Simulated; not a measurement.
# Preparing Al2O3 (R-3c) as a host crystal

Aim: the runs on the perfect crystal Al2O3 (R-3c) that a defect calculation needs first.

Calculated with an electronic-structure code; plane-wave PAW DFT, PBE; relaxation of the host's cell and atoms, in the first sound run; inputs show where later runs differ.

## (1) Starting point

It takes space group R-3c (No. 167, trigonal). The conventional cell has a = 4.805 Å, b = 4.805 Å, c = 13.116 Å, α = 90.00°, β = 90.00°, γ = 120.00°. Nearest to Al lie 6 O at 1.87 to 1.99 Å. Nearest to O lie 4 Al at 1.87 to 1.99 Å. Farther neighbours and most contacts between anions are not listed.

## (2) Host cell relaxation

Cell and atoms are relaxed together, until forces and stress fall under their thresholds.

The input, cell/input.yaml:

```yaml
crystal:
  lattice:
    - [2.4025136, 1.3870919, 4.3720844]
    - [-2.4025136, 1.3870919, 4.3720844]
    - [0.0, -2.7741838, 4.3720844]
  atoms:
    - { symbol: Al, position: [0.647904, 0.647904, 0.647904] }
    - { symbol: Al, position: [0.852096, 0.852096, 0.852096] }
    - { symbol: Al, position: [0.147904, 0.147904, 0.147904] }
    - { symbol: Al, position: [0.352096, 0.352096, 0.352096] }
    - { symbol: O, position: [0.4438545, 0.0561455, 0.75] }
    - { symbol: O, position: [0.9438545, 0.25, 0.5561455] }
    - { symbol: O, position: [0.0561455, 0.75, 0.4438545] }
    - { symbol: O, position: [0.75, 0.4438545, 0.0561455] }
    - { symbol: O, position: [0.25, 0.5561455, 0.9438545] }
    - { symbol: O, position: [0.5561455, 0.9438545, 0.25] }
basis:
  ecutwfc: 420
  xc_grid: 2
hamiltonian:
  xc: pbe
kpoints:
  mp_grid: { grid: [7, 7, 7] }
scf:
  occupations: { method: fixed }
  max_iter: 100
relax:
  f_tol: 0.005
  max_steps: 60
  cell: {}
output:
  forces: true
  stress: true
checkpoint:
  write: "../cell.run"
  compress: false
  write_wavefunctions: false
  write_every: 100000
```

Command:

```
$ dft run input.yaml --threads 8 --pin off --max-ram 17899MiB --backend cpu --events-out ev --progress --plain --runs-dir out
```

Numbers of over 12 decimals in the logs are rounded to 6 here.

Log:

```text
[... repeated set-up lines and file paths are left out, and long positions are rounded to six places ...]
Engine: dft, aarch64-unknown-linux-gnu
Pseudopotentials: kind: paw
Pseudopotential: Al, paw, valence charge 3, recommended cutoff 420 eV (normal), Al.paw
Pseudopotential: O, paw, valence charge 6, recommended cutoff 420 eV (normal), O.paw
Functional definition: PBE
  parameter kappa = 0.804
  parameter beta = 0.066725
  exchange = pbe_x(kappa = kappa, mu = beta*pi^2/3)
  correlation = pbe_c(beta = beta)
Crystal: 10 atoms, lattice volume = 87.420 Å³
Basis set: ecut = 420 eV, 1707 PW (Γ), exchange–correlation on 72×72×72 points (8 copies of the dense FFT grid, shifted against one another)
Bands: 34, of which v1, the nominal top of the filled ones, is band 24 counted from 1 (23 counted from 0)
Symmetry: 12 space group operations
Space group: R-3c (ITA 167), of the structure as read, at distance tolerance 4.4e-5 Å
k-points: 44 of 343
Non-local potential: Al, projectors of the file, l = 0: 2, l = 1: 2, l = 2: 1
Non-local potential: O, projectors of the file, l = 0: 2, l = 1: 2, l = 2: 1
PAW form: soft (Blöchl's): semilocal exchange-correlation on the pseudo side does not see the compensation charge
PAW one-centre angular grid: Al, 110 points (default); XC on 64 Gauss nodes
PAW one-centre angular grid: O, 110 points (default); XC on 64 Gauss nodes
Initial density: superposition of atomic densities (neutral atoms: chi_scale 0, normalization atom), corrected by the library's trained network
Initial wavefunctions: pseudopotential atomic-orbital guess
Functional: x = pbe(κ = 0.804, μ = 0.219515), c = pbe(β = 0.066725)
SCF iter   1: F=—  HF=-5569.606320 eV  |F-HF|=—  |Δ(HF+E_count)|=         —  Δρ=1.67e-3  dr2=1.27e-3  ethr=1.77e-3  ⟨swp⟩=5.2  Hψ=5947  notcnv=0  defer=317
preconditioner: auto → Resta (q_TF=auto, 2.469 Å⁻¹)  ε∞=3.5  [insulator: Δε(μ)=5.871 eV  Ē_g=17.281 eV  n_scr=20 (ndim 8)  ℏωp=27.5 eV  f_vac=0.000  ε∞_Penn≈3.5]
SCF iter   2: F=—  HF=-5569.607999 eV  |F-HF|=—  |Δ(HF+E_count)|=   1.68e-3  Δρ=8.65e-4  dr2=2.89e-4  ethr=2.65e-6  ⟨swp⟩=2.3  Hψ=3001  notcnv=0  defer=352
SCF iter   3: F=—  HF=-5569.608601 eV  |F-HF|=—  |Δ(HF+E_count)|=   6.03e-4  Δρ=2.21e-4  dr2=2.57e-5  ethr=6.01e-7  ⟨swp⟩=2.0  Hψ=2206  notcnv=0  defer=308
automatic band count: iteration 3 solves 33 bands in place of 34: the levels show a gap, and the empty bands left out lie too high to hold charge; the band table lists the bands solved (type scf.n_extra_bands for more)
SCF iter   4: F=—  HF=-5569.608667 eV  |F-HF|=—  |Δ(HF+E_count)|=   6.59e-5  Δρ=4.98e-5  dr2=1.19e-6  ethr=5.36e-8  ⟨swp⟩=2.0  Hψ=2120  notcnv=0  defer=261
iter 5 did not close the SCF: its close was put off for the readings that it lacked (scf_convergence_deferred on its scf_iter line)
SCF iter   5: F=-5569.608668 eV  HF=-5569.608668 eV  |F-HF|=4.10e-8  |Δ(HF+E_count)|=   1.11e-6  Δρ=1.26e-5  dr2=7.12e-8  ethr=2.47e-9  ⟨swp⟩=2.0  Hψ=2366  notcnv=0  defer=270
SCF iter   6: F=-5569.608668 eV  HF=-5569.608668 eV  |F-HF|=1.42e-9  |Δ(HF+E_count)|=   1.21e-8  Δρ=2.30e-6  dr2=2.70e-9  ethr=1.48e-10  ⟨swp⟩=2.0  Hψ=4801  notcnv=0
SCF 1 converged in 6 iterations: F = -5569.608668 eV  dr2 = 2.70e-9
  greatest PAW one-centre occupation: 0.858 electrons in one spin orbital (limit 2), on the O atom at site 9 (counted from 0), in its partial waves of l = 0
relax step   1: F+E_penalty+E_count = -5569.60866827 eV  Δ(F+E_penalty+E_count) = +0.000e0 eV  max|allowed force component| = 8.982e-3 eV/Å  Δτ_max = 0.0000 Å  P = +0.504 GPa  Ω = 87.420 Å³  (6 SCF iters, dr2 threshold 1.00e-7 eV, accepted)
[... the SCF cycles and remarks between the steps are left out from here to the last step ...]
relax step   2: F+E_penalty+E_count = -5569.60844141 eV  Δ(F+E_penalty+E_count) = +2.269e-4 eV  max|allowed force component| = 9.047e-3 eV/Å  Δτ_max = 0.0001 Å  P = +0.279 GPa  Ω = 87.501 Å³  energy of the carried Pulay correction = -4.313e-4 eV  (3 SCF iters, dr2 threshold 6.97e-7 eV, accepted)
relax step   3: F+E_penalty+E_count = -5569.60797140 eV  Δ(F+E_penalty+E_count) = +4.700e-4 eV  max|allowed force component| = 4.237e-3 eV/Å  Δτ_max = 0.0003 Å  P = -0.012 GPa  Ω = 87.606 Å³  energy of the carried Pulay correction = -9.962e-4 eV  (4 SCF iters, dr2 threshold 2.10e-7 eV, accepted)
Initial wavefunctions: pseudopotential atomic-orbital guess (no wavefunctions were taken with the density)
iter 1 solved again at ethr=2.55e-8 eV; its pass at ethr=3.10e-3 eV (dr2=1.22e-5 eV) is discarded
SCF iter   1: F=—  HF=-5569.608882 eV  |F-HF|=—  |Δ(HF+E_count)|=         —  Δρ=8.91e-5  dr2=2.18e-7  ethr=2.55e-8  ⟨swp⟩=3.0  Hψ=9902  notcnv=0  defer=348
SCF iter   2: F=—  HF=-5569.608954 eV  |F-HF|=—  |Δ(HF+E_count)|=   7.19e-5  Δρ=4.49e-5  dr2=6.41e-8  ethr=4.53e-10  ⟨swp⟩=2.9  Hψ=2488  notcnv=0  defer=332
SCF iter   3: F=—  HF=-5569.608967 eV  |F-HF|=—  |Δ(HF+E_count)|=   1.31e-5  Δρ=3.97e-6  dr2=5.15e-9  ethr=1.33e-10  ⟨swp⟩=2.5  Hψ=2374  notcnv=0  defer=332
SCF iter   4: F=—  HF=-5569.608967 eV  |F-HF|=—  |Δ(HF+E_count)|=   3.98e-8  Δρ=1.22e-6  dr2=6.71e-10  ethr=1.07e-11  ⟨swp⟩=2.0  Hψ=2125  notcnv=0  defer=332
SCF iter   5: F=-5569.608967 eV  HF=-5569.608967 eV  |F-HF|=7.09e-11  |Δ(HF+E_count)|=   6.86e-9  Δρ=1.83e-7  dr2=2.49e-11  ethr=1.00e-12  ⟨swp⟩=4.0  Hψ=4837  notcnv=0
SCF 4 converged in 5 iterations: F = -5569.608967 eV  dr2 = 2.49e-11
relax step   4: F+E_penalty+E_count = -5569.60896746 eV  Δ(F+E_penalty+E_count) = -9.961e-4 eV  max|allowed force component| = 4.163e-3 eV/Å  Δτ_max = 0.0000 Å  P = +0.010 GPa  Ω = 87.606 Å³  stress off target by 2.03e-2 GPa  SCF on the basis re-selected at this cell (its energy is not comparable with the rows above)  (5 SCF iters)
basis re-selected at this cell: Δ(F+E_penalty+E_count) = -9.961e-4 eV, ΔP = +0.022 GPa vs the last step (what re-selecting the basis moved, of the pressure what is left beyond the Pulay correction that the steps carried, after the strain that the cell walked [...]
SCF converged after 5 iterations
Free energy (F): -5569.608967 eV
Harris-Foulkes:  -5569.608967 eV  (|F-HF|=7.09e-11)
Internal energy: -5569.608967 eV  (E = F + TS)
E sigma→0 (E₀):  -5569.608967 eV
Fermi energy:    7.358176 eV
--- Per-component energies (eV) ---
  E_band       = 52.927483
  E_kinetic    = 1178.336799
  E_local      = -2008.520921  (includes V_loc(G=0)·N_el)
  E_nonlocal   = 323.391774
  E_hartree    = 743.833709
  E_xc         = -612.292322
  E_vxc        = -695.390132  (∫ρ·V_xc dr)
  E_paw        = -2820.980513  (= ΣΔE_a)
  E_vpaw       = -232.572534  (= ΣTr[D̂ρ^β])
  E_aug_tail   = 0.015143  (compensation charges beyond the density's cutoff)
  E_ewald      = -2373.392637
  E_smearing   = -0.000000  (= −TS)
  E_closure    = -0.000000  (closes the sum)
  Σ components = -5569.608967   (vs F -5569.608967, Δ=0.00e0)
--- Forces (eV/Å), atoms counted from 1 ---
  atom   1  Al    -0.00000000    -0.00000000    -0.00416303
  atom   2  Al    -0.00000000     0.00000000     0.00416303
  atom   3  Al     0.00000000    -0.00000000    -0.00416303
  atom   4  Al     0.00000000     0.00000000     0.00416303
  atom   5  O     -0.00193653    -0.00000000    -0.00000000
  atom   6  O     -0.00096826    -0.00167708     0.00000000
  atom   7  O      0.00096826     0.00167708    -0.00000000
  atom   8  O      0.00096826    -0.00167708    -0.00000000
  atom   9  O     -0.00096826     0.00167708     0.00000000
  atom  10  O      0.00193653     0.00000000     0.00000000
  max |Σ_I F_I| component: 1.29e-17 eV/Å
--- Stress (GPa, compression-positive) ---
        0.020272      -0.000000      -0.000000
       -0.000000       0.020272       0.000000
       -0.000000       0.000000      -0.010591
  P = ⅓ Tr σ = 0.0100 GPa (0.100 kbar)
--- Relaxed structure (3 steps of the walk, 3 accepted, 1 SCFs on fresh bases) ---
  F+E_penalty+E_count = -5569.60896746 eV   max|allowed force component| = 4.163e-3 eV/Å   (the final SCF, on the basis selected at the relaxed cell)
  cell:  # Å, volume = 87.6061 Å³
    - [2.404280, 1.388112, 4.374957]
    - [-2.404280, 1.388112, 4.374957]
    - [0, -2.776223, 4.374957]
  atoms:
    - { symbol: Al, position: [0.647875, 0.647875, 0.647875] }
    - { symbol: Al, position: [0.852125, 0.852125, 0.852125] }
    - { symbol: Al, position: [0.147875, 0.147875, 0.147875] }
    - { symbol: Al, position: [0.352125, 0.352125, 0.352125] }
    - { symbol: O, position: [0.443836, 0.056164, 0.75] }
    - { symbol: O, position: [0.943836, 0.25, 0.556164] }
    - { symbol: O, position: [0.056164, 0.750000, 0.443836] }
    - { symbol: O, position: [0.75, 0.443836, 0.056164] }
    - { symbol: O, position: [0.25, 0.556164, 0.943836] }
    - { symbol: O, position: [0.556164, 0.943836, 0.250000] }
```

Run time: 3.2 s. Hardware: 8 threads of Arm Neoverse V2, shared host; peak memory 0.51 GiB.

Little changed from the start: no atom moved by 0.005 Å and no cell edge by 0.1 %.

This step gave:

* pressure: 0.009984 GPa

(Part 1 of 4 ends here.)

[Logs are printed without paths, hosts, clocks, repeated set-up lines and the standing remarks that a program may print on its own settings, such as how far it seeks lower states.]

[Hosts, paths, dates, database ids (printed as entryN), source tags and the programs' standing remarks are cut or masked in the printed files.]

[Runs of the host that timed out are not shown.]

[For some hosts the program warned that the k-mesh of the response run may be too coarse for force constants and the static dielectric constant; such warnings are not always shown.]
